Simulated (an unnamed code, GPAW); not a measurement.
# Optical response of a layer of TiO2 (model structure), part 2 of 2

A sheet has no bulk dielectric constant, so the results for TiO2 (model structure) are given per area. The structure is a model built here, which may or may not match a known phase. The cell is first relaxed with the unnamed code.

GPAW 26.7.0; DFT, LDA, plane-wave PAW (GPAW data sets), scalar-relativistic, RPA, optical limit.

So far: Starting point; Relaxation.

### 3. Ground state

The self-consistent density comes first; it also tells whether there is a gap, which decides the occupations and the need for a Drude term.

This step: DFT, LDA, plane-wave PAW (GPAW data sets), scalar-relativistic, ground state (GPAW 26.7.0).

The cell differs from the one that the last finished run ended in (c 28.346 → 18.805 Å).

File gs.py:

```python
from ase import Atoms
from ase.dft.bandgap import bandgap
from gpaw import GPAW, PW, FermiDirac

atoms = Atoms(['Ti', 'O', 'O'],
              cell=[[2.934180948167, -0.000064639348, 0.000000000000],
                    [1.467146453401, 2.541042920739, 0.000000000000],
                    [0.000000000000, 0.000000000000, 18.805061010000]],
              scaled_positions=[[0.999604910700, 0.999604910700, 0.500000000000],
                                [0.332938244033, 0.332938244033, 0.550585099100],
                                [0.666271577367, 0.666271577367, 0.449414900900]],
              pbc=[True, True, False])
atoms.calc = GPAW(mode=PW(500), xc='LDA', kpts={'size': (9, 9, 1), 'gamma': True},
                  occupations=FermiDirac(0.05), maxiter=150, txt='gs.txt')
print('energy (eV)', atoms.get_potential_energy())
print('Fermi level (eV)', atoms.calc.get_fermi_level())
print('valence electrons', atoms.calc.get_number_of_electrons())
print('gap (eV)', bandgap(atoms.calc, output=None)[0])
print('direct gap (eV)', bandgap(atoms.calc, direct=True, output=None)[0])
atoms.calc.write('gs.gpw')
```

Launch:

```sh
> OMP_NUM_THREADS=1 python gs.py
```

Numbers of over 12 decimals in the logs are rounded to 6 here.

Log:

```text
__  _  _
 | _ |_)|_||  |
 |__||  | ||/\| - 26.7.0

Versions:
  Python: 3.12.14
  ASE:    3.29.0
  Numpy:  2.5.5
  Scipy:  1.18.1
  Libxc:  7.0.0

Input parameters:
  mode=PW(ecut=500.0),
  kpts=MonkhorstPack(size=(9, 9, 1), gamma=True),
  maxiter=150,
  occupations=Occupations(name='fermi-dirac', width=0.05, fixmagmom=False),
  xc=XC(name='LDA')

Diagonalizing LCAO Hamiltonian
Converting LCAO to pw mode

       O
               Ti
           O

Atoms  # Å, Bohr magnetons
|   | symbol |        x |        y |         z |    initial magnetic moments |
| 0 |     Ti | 4.399588 | 2.539974 |  9.402531 | ( 0.0000,  0.0000,  0.0000) |
| 1 |      O | 1.465370 | 0.845989 | 10.353786 | ( 0.0000,  0.0000,  0.0000) |
| 2 |      O | 2.932479 | 1.692982 |  8.451275 | ( 0.0000,  0.0000,  0.0000) |

Unit cell  # Å
| periodic |        x |         y |         z |   lengths |    angles |
|      yes | 2.934181 | -0.000065 |  0.000000 |  2.934181 | 90.000000 |
|      yes | 1.467146 |  2.541043 |  0.000000 |  2.934181 | 90.000000 |
|       no | 0.000000 |  0.000000 | 18.805061 | 18.805061 | 60.000000 |

Number of symmetries: 2
Symmetry operations  # r_c * U_cc + t_c -> r_c
|   | kind |            matrix            |
| 0 |  E   |  1, 0, 0,  0, 1, 0,  0, 0, 1 |
| 1 |  σ   |  0, 1, 0,  1, 0, 0,  0, 0, 1 |

BZ-sampling:
  Number of BZ points: 81
  Number of IBZ points: 25

  Monkhorst-Pack size: [9, 9, 1]
  Monkhorst-Pack shift: [0, 0, 0]

K-points  # in reciprocal-cell coordinates
|     |                                coordinates |     weight |
|   0 | (  0.00000000,   0.00000000,   0.00000000) | 0.01234568 |
|   1 | (  0.11111111,  -0.11111111,   0.00000000) | 0.02469136 |
|   2 | (  0.11111111,   0.00000000,   0.00000000) | 0.04938272 |
|   3 | (  0.11111111,   0.11111111,   0.00000000) | 0.02469136 |
|   4 | (  0.22222222,  -0.22222222,   0.00000000) | 0.02469136 |
|   5 | (  0.22222222,  -0.11111111,   0.00000000) | 0.04938272 |
|   6 | (  0.22222222,   0.00000000,   0.00000000) | 0.04938272 |
|   7 | (  0.22222222,   0.11111111,   0.00000000) | 0.04938272 |
|   8 | (  0.22222222,   0.22222222,   0.00000000) | 0.02469136 |
|   9 | (  0.33333333,  -0.33333333,   0.00000000) | 0.02469136 |
| ... |                                            |            |
|  24 | (  0.44444444,   0.44444444,   0.00000000) | 0.02469136 |

Plane wave coefficients: 3621
Cutoff: 500.0 eV

Spin-components: 1 (collinear spins)
Bands:           19
Projectors:      16
Spin-degeneracy: 2
Datatype:        complex128

Parallelization:
  kpt:    1
  domain: 1
  band:   1

Density:
  Valence electrons: 24.0
  Components: 1
  Grid points: [16 16 98]
  Charge: 0.0  # |e|

Potential:
  Grid points: [16 16 98]

species:
  Ti:
    name:    Titanium
    id:
    Z:       22.0
    valence: 12
    core:    10
    charge:  0.0  # [|e|]
    compensation charges:
      type: gauss
      rc: 0.38  # [Å]
      lmax: 2
    cutoffs:
      filter: 2.23  # [Å]
      core: 1.02  # [Å]
    projectors
    | kind |    occ | energy [eV] | rcut [Å] |
    |   3s |  2.000 |     -62.257 |    1.270 |
    |   4s |  2.000 |      -4.593 |    1.270 |
    |   3p |  6.000 |     -38.791 |    1.058 |
    |   4p |  0.000 |      -1.536 |    1.058 |
    |   3d |  2.000 |      -4.463 |    1.058 |
    |    d |        |      22.748 |    1.058 |

    Using partial waves for Ti as LCAO basis

  O:
    name:    Oxygen
    id:
    Z:       8.0
    valence: 6
    core:    2
    charge:  0.0  # [|e|]
    compensation charges:
      type: gauss
      rc: 0.21  # [Å]
      lmax: 2
    cutoffs:
      filter: 1.17  # [Å]
      core: 0.83  # [Å]
    projectors
    | kind |    occ | energy [eV] | rcut [Å] |
    |   2s |  2.000 |     -23.752 |    0.688 |
    |   2p |  4.000 |      -9.195 |    0.598 |
    |    s |        |       3.459 |    0.688 |
    |    p |        |      18.016 |    0.598 |
    |    d |        |       0.000 |    0.619 |

    Using partial waves for O as LCAO basis

Reference energy: -27229.765196  # eV

eigensolver:
  PPCG
  Converge bands: occupied
  niter=2

density mixing:
  MSR1-Mixer
  Pratt-step length: 0.05
  Maximum mixing coefficient: 0.75
  Old densities: 10
  SVD Regularization: 0.005
  Good broyden scale: 1.0
  Trust region scale: 1.0
  Backstep threshold: 4.0
  History deletion threshold: 6.0
  Fourier metric: weight=20.0, sigma=0.015

occupation numbers:
  Fermi-Dirac:
    width: 0.0500  # eV

poisson solver:
  ecut: 4000.0  # eV

xc functional:
  name: None

convergence criteria:
- Maximum [total energy] change in last 3 cyles: 0.0005 eV / valence electron
- Maximum integral of absolute [dens]ity change: 0.0001 electrons / valence electron
- Maximum integral of absolute [eigenst]ate change: 4e-08 eV^2 / valence electron
maximum number of iterations: 150

SCF iterations
|iter     |      energy | eigst |  dens |
|iter:   1||  -31.349180 | -0.16 |       |
|iter:   2||  -30.048475 | -1.78 | -0.81 |
|iter:   3||  -27.503336 | -0.76 | -0.88 |
|iter:   4||  -27.364407 | -1.91 | -1.41 |
|iter:   5||  -27.336087 | -2.48 | -1.62 |
|iter:   6||  -27.331086 | -3.30 | -2.07 |
|iter:   7||  -27.330991c| -4.46 | -2.77 |
|iter:   8||  -27.330992c| -5.26 | -3.52 |
|iter:   9||  -27.330992c| -5.80 | -3.96 |
|iter:  10||  -27.330992c| -6.47 | -4.72c|
|iter:  11||  -27.330992c| -7.01 | -5.19c|
|iter:  12||  -27.330992c| -7.48c| -5.38c|

Converged in 12 steps
Energy contributions relative to reference atoms: (reference = -27229.765196)

Energy contributions:
  Kinetic:          26.536605
  Coulomb:         -29.624854
  Zero:              0.138125
  External:          0.000000
  Xc:              -24.380868
  Entropy:          -0.000000
  Spinorbit:         0.000000
  ----------------------------
  Free energy:     -27.330992
  Extrapolated:    -27.330992

dipole moment: (14.209309, 8.203331, 0.000005)  # |e|*Ang

Fermi level: -4.675
Eigenvalues  # (at kpt = [0.000, 0.000, 0.000])
| band index |      eig [eV] | occ [0-2] |
|          0 |       -61.196 |     2.000 |
|        ... |               |           |
|          4 |       -23.063 |     2.000 |
|          5 |       -21.067 |     2.000 |
|          6 |        -9.589 |     2.000 |
|          7 |        -9.536 |     2.000 |
|          8 |        -9.536 |     2.000 |
|          9 |        -6.477 |     2.000 |
|         10 |        -5.864 |     2.000 |
|         11 |        -5.864 |     2.000 |
|         12 |        -2.890 |     0.000 |
|         13 |        -2.890 |     0.000 |
|         14 |        -1.002 |     0.000 |
|         15 |         1.677 |     0.000 |
|         16 |         1.677 |     0.000 |
|         17 |         1.984 |     0.000 |
|         18 |         2.505 |     0.000 |

Gap: 2.864 eV
Transition (v -> c):
  (s=0, k=14, n=11, [0.33, 0.22, 0.00]) -> (s=0, k=0, n=12, [0.00, 0.00, 0.00])
Direct/indirect transitions are different
Direct gap: 2.974 eV
Transition at: (s=0, k=0, n=11, [0.00, 0.00, 0.00])
vacuum-level: 2.924  # V

--- standard output ---
energy (eV) -27.330992
Fermi level (eV) -4.675034
valence electrons 24.0
gap (eV) 2.864238
direct gap (eV) 2.974445
```

Read-outs, printed or worked out from the files:

| Item | Value |
| --- | --- |
| energy | -27.33 eV |
| Fermi energy | -4.675 eV |
| gap on the k-mesh | 2.864 eV |
| direct gap on the mesh | 2.974 eV |
| electrons | 24 |

There is a gap, 2.86 eV on this mesh (points off the mesh can give less), so no carriers' term is needed.

### 4. Bands for the response

The response needs many more empty bands than the density does.

This step: DFT, LDA, plane-wave PAW (GPAW data sets), scalar-relativistic, bands at fixed density (GPAW 26.7.0).

File nscf.py:

```python
from ase.dft.bandgap import bandgap
from gpaw import GPAW, FermiDirac

calc = GPAW('gs.gpw').fixed_density(kpts={'size': (30, 30, 1), 'gamma': True}, nbands=48, convergence={'bands': 42},
                                    occupations=FermiDirac(0.001), txt='nscf.txt')
print('gap (eV)', bandgap(calc, output=None)[0])
print('direct gap (eV)', bandgap(calc, direct=True, output=None)[0])
print('top band over the Fermi level (eV)', min(calc.get_eigenvalues(kpt=k)[41] for k in range(len(calc.get_ibz_k_points()))) - calc.get_fermi_level())
calc.write('full.gpw', mode='all')
```

Launch:

```sh
> OMP_NUM_THREADS=1 python nscf.py
```

Log:

```text
Diagonalizing LCAO Hamiltonian
Converting LCAO to pw mode
convergence criteria:
- Maximum integral of absolute [eigenst]ate change: 4e-08 eV^2 / valence electron
maximum number of iterations: 150

SCF iterations
|iter     |      energy | eigst |  dens |
|iter:   1||             | +3.38 |       |
|iter:   2||             | +1.96 |       |
|iter:   3||             | +0.98 |       |
|iter:   4||             | -0.10 |       |
|iter:   5||             | -1.14 |       |
|iter:   6||             | -1.98 |       |
|iter:   7||             | -2.76 |       |
|iter:   8||             | -3.41 |       |
|iter:   9||             | -4.03 |       |
|iter:  10||             | -4.63 |       |
|iter:  11||             | -5.23 |       |
|iter:  12||             | -5.75 |       |
|iter:  13||             | -6.31 |       |
|iter:  14||             | -6.84 |       |
|iter:  15||             | -7.39 |       |
|iter:  16||             | -7.97c|       |
SCF steps: 16
  __  _  _
 | _ |_)|_||  |
 |__||  | ||/\| - 26.7.0

Versions:
  Python: 3.12.14
  ASE:    3.29.0
  Numpy:  2.5.5
  Scipy:  1.18.1
  Libxc:  7.0.0

Input parameters:
  mode=PW(ecut=500.0),
  convergence={'bands': 42},
  gpts=array([16, 16, 98]),
  kpts=MonkhorstPack(size=(30, 30, 1), gamma=True),
  maxiter=150,
  nbands=48,
  occupations=Occupations(name='fermi-dirac', width=0.001, fixmagmom=False),
  parallel={},
  xc=XC(name='LDA')

--- standard output ---
gap (eV) 2.821106
direct gap (eV) 2.974445
top band over the Fermi level (eV) 20.594359
```

Numbers from this step:

- gap on the k-mesh: 2.821 eV

### 5. Dielectric function, RPA

Local fields let the induced charge screen the field inside the cell, which as a rule lowers ε, most along directions where the density is uneven.

This step: DFT, LDA, plane-wave PAW (GPAW data sets), scalar-relativistic, RPA, optical limit (GPAW 26.7.0).

File df.py:

```python
from gpaw.response.df import DielectricFunction

df = DielectricFunction('full.gpw', frequencies={'type': 'nonlinear', 'domega0': 0.03, 'omega2': 8},
                        ecut=30,
                        eta=0.15,
                        nbands=42,
                        truncation='2D',
                        txt='df.txt')
for direction in ['x', 'y', 'z']:
    df.get_polarizability(xc='RPA', direction=direction, filename=f'df_{direction}.csv')
```

Launch:

```sh
> OMP_NUM_THREADS=1 python df.py
```

Log:

```text
Using integrator: PointIntegrator
NonLinearFrequencyDescriptor(from 0.000 to 85.358 eV, 526 points)
Nonperiodic BCs:  [False False  True]
Using integrator: PointIntegrator
NonLinearFrequencyDescriptor(from 0.000 to 85.358 eV, 526 points)
Nonperiodic BCs:  [False False  True]

Calculating chi0 body with:
    Ground state adapter containing:
    Number of spins: 1
    Number of kpoints: 900
    Number of irreducible kpoints: 241
    Number of completely occupied states: 12
    Number of partially occupied states: 12

    Linear response parametrization:
    q_c: [0.0, 0.0, 0.0]
    Number of frequency points: 526
    Planewave cutoff: 30.0
    Number of bands: 42
    Number of planewaves: 59
    Broadening (eta): 0.15

Integrating chi0 body.

Symmetries of q_c:
    Direct symmetries (Uq -> q): 2
    Indirect symmetries (TUq -> q): 2
In total 4 allowed symmetries.

241 groups of equivalent kpoints. 73.222222% reduction.

Integral kind: spectral function

Calculating chi0 optical extensions with:
    Ground state adapter containing:
    Number of spins: 1
    Number of kpoints: 900
    Number of irreducible kpoints: 241
    Number of completely occupied states: 12
    Number of partially occupied states: 12

    Linear response parametrization:
    Number of frequency points: 526
    Planewave cutoff: 30.0
    Number of bands: 42
    Number of planewaves: 59
    Broadening (eta): 0.15
Integrating chi0 head and wings.

Symmetries of q_c:
    Direct symmetries (Uq -> q): 2
    Indirect symmetries (TUq -> q): 2
In total 4 allowed symmetries.

241 groups of equivalent kpoints. 73.222222% reduction.

Integral kind: spectral function wings
```

Numbers from this step:

| Property | Result |
| --- | --- |
| static polarisability along x | 1.970 Å |
| strongest absorbance peak | 7.645 eV |
| peak absorbance | 13.76 % |

Some rows of df_x.csv (energy; Re and Im without local fields; Re and Im with them):

```text
0.000000, 1.990046, -0.000000, 1.970121, -0.000000
0.555532, 2.012674, 0.012503, 1.992258, 0.012227
1.143969, 2.091901, 0.029101, 2.069661, 0.028396
1.768324, 2.265767, 0.058583, 2.238931, 0.056874
2.431988, 2.665323, 0.146941, 2.624694, 0.140865
3.138794, 3.351862, 1.237066, 3.291876, 1.156332
3.893091, 2.310183, 2.255798, 2.420103, 2.214587
4.699832, 1.336258, 3.064204, 1.407862, 3.153950
5.564682, 1.011963, 1.794576, 0.979880, 1.853654
6.494155, 1.589605, 3.169250, 1.572789, 3.146143
7.495775, -0.133643, 3.368235, -0.213430, 3.277782
8.578281, -1.603479, 2.065191, -1.526789, 2.049368
9.751884, -0.989940, 0.639929, -0.987365, 0.630701
11.028587, -0.817437, 0.333520, -0.818153, 0.335326
12.422601, -0.269287, 0.210292, -0.275769, 0.208758
13.950874, -0.059800, 0.275322, -0.071897, 0.266861
15.633783, -0.015491, 0.453728, -0.023241, 0.433521
17.496047, -0.054918, 0.479261, -0.049860, 0.452405
19.567954, -0.124848, 0.569131, -0.086934, 0.530370
```

The absorbance of the free sheet, E ∥ x or y has structure finer than the step of the table below, so its rows give means over 1 eV, whole bins alone (the curve runs from 0 to 20.6 eV). Peaks (eV: height): 4.7: 8.61, 7.7: 13.7, 10.4: 5.36, 19.8: 6.76.

Values under the direct gap are tails of Lorentzian lines. Table of absorbance of the free sheet, E ∥ x or y by photon energy; means over each step:

| photon energy (eV) | absorbance of the free sheet, E ∥ x or y (%) |
| --- | --- |
| 1 | 0.0174 |
| 2 | 0.111 |
| 3 | 1.70 |
| 4 | 5.28 |
| 5 | 7.43 |
| 6 | 7.30 |
| 7 | 12.1 |
| 8 | 11.3 |
| 9 | 6.34 |
| 10 | 4.17 |
| 11 | 2.73 |
| 12 | 1.35 |
| 13 | 1.79 |
| 14 | 2.37 |
| 15 | 3.35 |
| 16 | 4.11 |
| 17 | 4.43 |
| 18 | 5.11 |
| 19 | 5.52 |
| 20 | 6.25 |

The Im polarisability per area has structure finer than the step of the table below, so its rows give means over 0.5 eV, whole bins alone (the curve runs from 0 to 20.6 eV). Peaks (eV: height): E ∥ x or y 4.65: 3.19, 7.61: 3.30, 19.81: 0.575; E ∥ z 12.59: 0.329, 15.73: 0.184.

Values under the direct gap are tails of Lorentzian lines. Im polarisability per area against photon energy; means over each step:

| photon energy (eV) | E ∥ x or y (Å) | E ∥ z (Å) |
| --- | --- | --- |
| 0.5 | 0.0110 | 9.4e-5 |
| 1.0 | 0.0241 | 1.9e-4 |
| 1.5 | 0.0428 | 3.0e-4 |
| 2.0 | 0.0766 | 4.1e-4 |
| 2.5 | 0.174 | 5.6e-4 |
| 3.0 | 0.818 | 8.6e-4 |
| 3.5 | 1.77 | 0.00165 |
| 4.0 | 2.09 | 0.00285 |
| 4.5 | 2.84 | 0.00347 |
| 5.0 | 2.49 | 0.00664 |
| 5.5 | 2.00 | 0.00771 |
| 6.0 | 1.93 | 0.0119 |
| 6.5 | 2.85 | 0.0105 |
| 7.0 | 2.99 | 0.0116 |
| 7.5 | 3.23 | 0.0121 |
| 8.0 | 2.42 | 0.0132 |
| 8.5 | 1.93 | 0.0454 |
| 9.0 | 1.02 | 0.0399 |
| 9.5 | 0.837 | 0.0398 |
| 10.0 | 0.601 | 0.0619 |
| 10.5 | 0.730 | 0.0453 |
| 11.0 | 0.365 | 0.0445 |
| 11.5 | 0.201 | 0.0587 |
| 12.0 | 0.168 | 0.135 |
| 12.5 | 0.209 | 0.291 |
| 13.0 | 0.219 | 0.191 |
| 13.5 | 0.233 | 0.146 |
| 14.0 | 0.273 | 0.141 |
| 14.5 | 0.316 | 0.170 |
| 15.0 | 0.358 | 0.168 |
| 15.5 | 0.419 | 0.178 |
| 16.0 | 0.421 | 0.154 |
| 16.5 | 0.404 | 0.125 |
| 17.0 | 0.431 | 0.105 |
| 17.5 | 0.454 | 0.114 |
| 18.0 | 0.464 | 0.128 |
| 18.5 | 0.493 | 0.127 |
| 19.0 | 0.485 | 0.125 |
| 19.5 | 0.510 | 0.144 |
| 20.0 | 0.540 | 0.163 |

Table of Re polarisability per area by photon energy:

| photon energy (eV) | E ∥ x or y (Å) | E ∥ z (Å) |
| --- | --- | --- |
| 0.0 | 1.97 | 0.208 |
| 0.5 | 1.99 | 0.208 |
| 1.0 | 2.04 | 0.209 |
| 1.5 | 2.15 | 0.209 |
| 2.0 | 2.34 | 0.211 |
| 2.5 | 2.69 | 0.212 |
| 3.0 | 3.35 | 0.214 |
| 3.5 | 3.05 | 0.217 |
| 4.0 | 2.25 | 0.219 |
| 4.5 | 2.26 | 0.223 |
| 5.0 | 0.924 | 0.227 |
| 5.5 | 0.884 | 0.229 |
| 6.0 | 0.929 | 0.233 |
| 6.5 | 1.54 | 0.235 |
| 7.0 | 0.390 | 0.240 |
| 7.5 | -0.224 | 0.248 |
| 8.0 | -1.42 | 0.263 |
| 8.5 | -1.27 | 0.281 |
| 9.0 | -1.34 | 0.253 |
| 9.5 | -1.11 | 0.268 |
| 10.0 | -0.798 | 0.278 |
| 10.5 | -0.845 | 0.267 |
| 11.0 | -0.833 | 0.295 |
| 11.5 | -0.597 | 0.337 |
| 12.0 | -0.395 | 0.402 |
| 12.5 | -0.265 | 0.310 |
| 13.0 | -0.201 | 0.176 |
| 13.5 | -0.124 | 0.197 |
| 14.0 | -0.0632 | 0.227 |
| 14.5 | -0.0205 | 0.232 |
| 15.0 | 0.00304 | 0.206 |
| 15.5 | -0.00416 | 0.190 |
| 16.0 | -0.0518 | 0.146 |
| 16.5 | -0.0526 | 0.167 |
| 17.0 | -0.0122 | 0.182 |
| 17.5 | -0.0499 | 0.207 |
| 18.0 | -0.0433 | 0.213 |
| 18.5 | -0.0967 | 0.205 |
| 19.0 | -0.112 | 0.234 |
| 19.5 | -0.0860 | 0.242 |
| 20.0 | -0.238 | 0.252 |
| 20.5 | -0.321 | 0.244 |

### 6. Results

- static polarisability along x: 1.97 Å
- strongest absorbance peak: 7.65 eV
- peak absorbance: 13.8 %

In words: At this level (LDA, RPA) the TiO2 sheet has a static in-plane polarisability of 1.97 Å and absorbs 0.1 % of green light at normal incidence. In the base run the highest peak of the absorbance is 13.8 % of normally incident light, at 7.65 eV (E ∥ x, up to 21 eV). On the mesh the gap is 2.82 eV and the least direct gap 2.97 eV, so on this mesh the band edges lie at different points. Excitons and phonon-assisted transitions are missing; LDA gaps are as a rule too small, which pulls the onset down and the polarisability up. The sum runs over mesh points, so small or evenly spaced maxima can still be ripples of the mesh. The curves end at 21 eV, about where the summed bands run out. GPAW gives the polarisability directly, with the Coulomb interaction cut off across the sheet. In this version of GPAW the matrix elements of the optical limit are incomplete, which can lower ε − 1 by up to a tenth where first-row anions or d states rule, and shift it by more in d metals.

[Machine, clock and banner lines and Python warnings are left out of the logs.]

[Logs are printed without paths, hosts, clocks, repeated set-up lines and the standing remarks that a program may print on its own settings, such as how far it seeks lower states.]

[Hosts, paths, dates, database ids (printed as entryN), source tags and the programs' standing remarks are cut or masked in the printed files.]
